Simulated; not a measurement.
# C (Fd-3m): Na_C, q = 0, part 2 of 2

Aim: the structure, spin and electronic states of Na_C in C (Fd-3m) with charge 0. The model is a cell of 128 host atoms with 1 C taken out and 1 Na put in.

Plane-wave PAW DFT, PBEsol; relaxation and single points of a defect supercell.

So far: The starting structure; Relaxing the atoms, PBEsol.

## 3. Levels and charges at this geometry

Level of this step: plane-wave PAW DFT, PBEsol; single point of a neutral defect supercell on the structure relaxed with PBEsol; PAW set soft_1.

The relaxed structure is kept and the sampling changed to a 2×2×2 shifted mesh. This run also reports how far each state near the gap is spread, and the spin density at the nuclei.

The sampling is now a 2×2×2 shifted mesh.

File q0_M1.point/input.yaml:

```yaml
crystal:
  checkpoint: "../q0_M1.relax.run"
  host: checkpoint
basis:
  ecutwfc: 420
  xc_grid: 2
hamiltonian:
  xc: pbesol
  pseudopotentials: { kind: paw, paw: { folder: soft_1 }, xc_functional: pbe }
kpoints:
  mp_grid: { grid: [2, 2, 2], shift: [0.5, 0.5, 0.5] }
magnetization:
  spin_polarized: true
  initial_magnetization: 1
  spin_locking: { lock_magnetization: hard }
scf:
  occupations: { method: fermi_dirac, width: 0.01 }
  max_iter: 100
output:
  forces: true
  eigenvalues: true
  charged_corrections:
    epsilon: 5.87
    static_epsilon: 5.87
    defect_position: [0.5, 0.5, 0.5]
  eigenstates: { localisation: true }
  populations: true
  efg: {}
checkpoint:
  read: "../q0_M1.relax.run"
  write: "../q0_M1.point.run"
  compress: false
  write_wavefunctions: false
  write_every: 100000
```

The run is started by

```console
$ dft run input.yaml --threads 4 --pin off --max-ram 15073MiB --backend cpu --events-out ev --progress --plain --runs-dir out
```

Numbers of over 12 decimals in the logs are rounded to 6 here.

What it wrote:

```text
[...]
Warning: the atoms were moved onto the symmetric positions of the space group found under crystal.symmetry.tolerance 1.0e-5 (fractional; [...]
Warning: checkpoint.read: the run can stay near the saved state's solution: 93 site(s) moved relative to the saved geometry (max |Δs| = 5.536e-6 fractional); [...]
crystal.checkpoint: the structure is that of <dir>, a `relax` run, at its step 9: its result, under pbesol at a charge of 0 e; 128 atoms read, 0 with a starting moment; crystal.structure_sha256 for this input is
[...]
Crystal: 128 atoms, lattice volume = 718.100 Å³
Basis set: ecut = 420 eV, 14163 PW (Γ), exchange–correlation on 144×144×144 points (8 copies of the dense FFT grid, shifted against one another)
Bands: 387, of which v1, the nominal top of the filled ones, is band 259 counted from 1 (258 counted from 0)
Symmetry: 2 space group operations
[...]
k-points: 3 of 8 (time reversal used)
[...]
Starting moments: Σ|m| = 1 μB on 128 of 128 sites; this step starts from the density that it was given
[...]
iter 1 solved again at ethr=3.97e-6 eV; its pass at ethr=3.10e-3 eV (dr2=2.05e-2 eV) is discarded
[...]
SCF iter   9: F=-32789.286274 eV  HF=-32789.286274 eV  |F-HF|=1.03e-9  |Δ(HF+E_count)|=  2.40e-10  Δρ=2.80e-7 (↑2.32e-7 ↓2.80e-7)  dr2=1.69e-9  dr2_m=1.65e-10  M=1.000 μB ∫|m|=2.726 μB  ethr=5.62e-12  ⟨swp⟩=3.0  Hψ=4104  notcnv=0
SCF 1 converged in 9 iterations: F = -32789.286274 eV  dr2 = 1.69e-9
[...]
SCF converged after 9 iterations
[...]
Magnetization: 1.0000 μB (259.0000 up, 258.0000 down)
Absolute magnetization: 2.7411 μB (∫|ρ↑−ρ↓|, with the PAW one-centre terms)
[...]
Per-site moments (μB) at R_I (Å): [(-5.316795523117017e-5, 0.634353), (0.000573083, 0.634043), (-0.000153093, 0.633955), [... 125 left out ...]
Free energy (F): -32789.286274 eV
[...]
Internal energy: -32789.286274 eV  (E = F + TS)
E sigma→0 (E₀):  -32789.286274 eV
Fermi energy:    15.161892 (↑ 15.171272, ↓ 15.132491) eV
[...]
--- Forces (eV/Å), atoms counted from 1 ---
  atom   1  C      0.03466006     0.03466006     0.03471300
  atom   2  C     -0.03397180    -0.03397180    -0.03545324
  [... 51 atoms left out ...]
  atom  54  C     -0.22163134    -0.00001400     0.00166130
  atom  55  C      0.07958814    -0.00801644    -0.02936626
  [... 5 atoms left out ...]
  atom  61  C      0.07992600    -0.02883214    -0.00871892
  [... 16 atoms left out ...]
  atom  78  C     -0.00001400    -0.22163134     0.00166130
  atom  79  C     -0.00801644     0.07958814    -0.02936626
  [... 4 atoms left out ...]
  atom  84  C      0.00113847     0.00113847    -0.22472188
  atom  85  Na     0.02650974     0.02650974     0.02644783
  atom  86  C     -0.08254593    -0.08254593    -0.08354121
  [... 4 atoms left out ...]
  atom  91  C     -0.00819474    -0.02937708     0.07982577
  [... 17 atoms left out ...]
  atom 109  C     -0.02883214     0.07992600    -0.00871892
  [... 19 atoms left out ...]
  max |Σ_I F_I| component: 2.11e-5 eV/Å
--- PAW observables at the nuclei: V_zz in 10²¹ V/m², potentials from the cell's mean, atoms counted from 1 ---
  [... 106 lines on atoms farther from the defect left out ...]
  atom  54  C  V_zz =    -2.643496   η = 0.0301   by run symmetry: allowed
            electrostatic potential = -420.985373 V   contact ρ = 860.183769 e/Å³   contact ρ_s (e/Å³): all electrons +0.234368, valence +0.601491
  atom  55  C  V_zz =    -0.627505   η = 0.2962   by run symmetry: allowed
[...]
atom  61  C  V_zz =    -0.627280   η = 0.2957   by run symmetry: allowed
[...]
atom  78  C  V_zz =    -2.643496   η = 0.0301   by run symmetry: allowed
[...]
atom  79  C  V_zz =    -0.627505   η = 0.2962   by run symmetry: allowed
[...]
atom  84  C  V_zz =    -2.640128   η = 0.0299   by run symmetry: allowed
[...]
atom  85  Na V_zz =    -0.320725   η = 0.0081   by run symmetry: allowed
[...]
atom  86  C  V_zz =    -1.362946   η = 0.0002   by run symmetry: allowed
[...]
atom  91  C  V_zz =    -0.627082   η = 0.2968   by run symmetry: allowed
[...]
atom 109  C  V_zz =    -0.627280   η = 0.2957   by run symmetry: allowed
[...]
--- Band table (eV; the first three rows and the last of 6) ---
[...]
[... further k-points left out ...]
--- Löwdin populations: 128 sites ---
  site symbol       q [e]    m [muB]
     0      C      3.9873    -0.0001
     1      C      3.9872     0.0010
  [... 51 atoms left out ...]
    53      C      4.2124     0.4629
    54      C      3.9894    -0.0101
  [... 5 atoms left out ...]
    60      C      3.9894    -0.0101
  [... 16 atoms left out ...]
    77      C      4.2124     0.4629
    78      C      3.9894    -0.0101
  [... 4 atoms left out ...]
    83      C      4.2121     0.4636
    84     Na      8.2094    -0.0007
    85      C      4.1332    -0.6054
  [... 4 atoms left out ...]
    90      C      3.9895    -0.0101
  [... 17 atoms left out ...]
   108      C      3.9894    -0.0101
  [... 19 atoms left out ...]
  spilling = 0.003306 (of n_electrons = 517.000000)
```

Wall time 3.1 min (4 threads of Arm Neoverse V2, shared host); peak memory 5.3 GiB; 12 min of CPU time.

Reading the cycles: dr2 is the Hartree energy of the density residual (eV), the measure of convergence; HF is the Harris–Foulkes estimate of the energy, which meets the free energy F at convergence.

Under PBEsol at a 2×2×2 shifted mesh the largest force component on this structure is 0.22 eV/Å, so it isn't at rest in these settings.

States next to the filling edge at the first k-point, on the run's own zero (eigenstates.tsv). The participation number counts the atoms that a state is spread over, of 128; bands count from 0.

| spin | band | energy (eV) | occupation | participation | largest share on | share |
| --- | --- | --- | --- | --- | --- | --- |
| down | 252 | 12.226 | 1.00 | 117.2 | C4 | 0.01 |
| down | 253 | 12.648 | 1.00 | 106.9 | C86 | 0.03 |
| down | 254 | 13.146 | 1.00 | 117.9 | C44 | 0.01 |
| down | 255 | 13.146 | 1.00 | 117.9 | C84 | 0.01 |
| down | 256 | 13.371 | 1.00 | 13.6 | C86 | 0.20 |
| down | 257 | 14.744 | 1.00 | 10.5 | C86 | 0.27 |
| down | 258 | 15.758 | 0.00 | 7.2 | C54 | 0.25 |
| down | 259 | 15.758 | 0.00 | 7.2 | C84 | 0.34 |
| down | 260 | 18.085 | 0.00 | 117.4 | C88 | 0.01 |
| down | 261 | 18.085 | 0.00 | 117.5 | C125 | 0.01 |
| down | 262 | 18.134 | 0.00 | 115.9 | C88 | 0.02 |
| up | 253 | 12.662 | 1.00 | 112.8 | C4 | 0.01 |
| up | 254 | 13.056 | 1.00 | 14.9 | C54 | 0.13 |
| up | 255 | 13.106 | 1.00 | 112.6 | C54 | 0.02 |
| up | 256 | 13.106 | 1.00 | 112.6 | C84 | 0.02 |
| up | 257 | 14.947 | 1.00 | 7.9 | C84 | 0.32 |
| up | 258 | 14.947 | 1.00 | 7.9 | C54 | 0.24 |
| up | 259 | 15.387 | 0.00 | 4.9 | C86 | 0.44 |
| up | 260 | 18.074 | 0.00 | 117.2 | C83 | 0.01 |
| up | 261 | 18.074 | 0.00 | 117.2 | C125 | 0.01 |
| up | 262 | 18.127 | 0.00 | 116.5 | C88 | 0.01 |
| up | 263 | 18.127 | 0.00 | 116.5 | C87 | 0.01 |

Under PBEsol at the first k-point of a 2×2×2 shifted mesh, the highest filled state is spin up, spread over 8 of 128 atoms, and the lowest empty one, 0.44 eV above it, is spin up, spread over 5 of 128 atoms.

Valence electrons by atom (Löwdin), nearest atoms first, with the excess over far atoms of the same element, which can also hold differences between inequivalent host sites (the log counts sites from 0):

```csv
atom,distance from the centre (Å),electrons,excess
Na85,0.08,8.209,-
C54,1.88,4.212,0.225
C78,1.88,4.212,0.225
C84,1.88,4.212,0.225
C86,1.95,4.133,0.146
C61,2.54,3.989,0.002
C55,2.54,3.989,0.002
C91,2.54,3.989,0.002
```

The largest moments in the atoms' spheres: C86 -0.26, C84 0.20, C54 0.20, C78 0.20, Na85 0.02, C118 -0.02 μB.

## 4. Summary of results

```json
{"charge": "0", "total moment": "1.00 μB, locked in the input", "energy over the lowest state of this charge, uncorrected": "0.08 eV", "energy gained in the first finished relaxation of this state as set up": "17.63 eV, from the randomly displaced start", "largest displacement from the ideal sites": "0.41 Å", "neighbours of Na85": "C 1.87, C 1.91, C 1.91, C 1.91, C 2.48, C 2.48, C 2.48, C 2.54, C 2.54, C 2.54, C 2.54, C 2.54, C 2.54 Å", "move of Na85 off its site": "0.08 Å", "highest filled state at the first k-point": "spin up, spread over 8 of 128 atoms", "lowest empty state at the first k-point": "0.44 eV above it, spin up, spread over 5 of 128 atoms"}
```

At charge 0 the cell relaxes by 17.63 eV from its start (a figure that depends in part on that start) in its first finished relaxation; after the last one (PBEsol) atoms stand up to 0.41 Å from the ideal sites; at the first k-point the highest filled state is spread over 8 of 128 atoms and the lowest empty one lies 0.44 eV above it. place-levels (PBEsol) holds charge 0 at 3 μB (lowest) and 1 μB (0.08 eV over the lowest), and puts (+1/0) at 0.81 eV and (0/−1) at 2.30 eV above the valence top, with a gap of 4.02 eV. Another run of this charge, with another spin or start, lies 0.08 eV lower under PBEsol at a 2×2×2 shifted mesh, a margin that sampling or further relaxation can turn. The energy fell by 17.629 eV from the randomly displaced start; against the sites as typed, C86 ends farthest off, by 0.41 Å. What this leaves open: PBEsol makes the gap too small and tends to spread out bound carriers; force components of up to 0.22 eV/Å remain in a run at the final settings.

[Logs are printed without paths, hosts, clocks, repeated set-up lines and the standing remarks that a program may print on its own settings, such as how far it seeks lower states.]

[Hosts, paths, dates, database ids (printed as entryN), source tags and the programs' standing remarks are cut or masked in the printed files.]

[A defect's name tells the site on which it was built; relaxed atoms can leave that site.]

[For some hosts the program warned that the k-mesh of the response run may be too coarse for force constants and the static dielectric constant; such warnings are not shown here.]
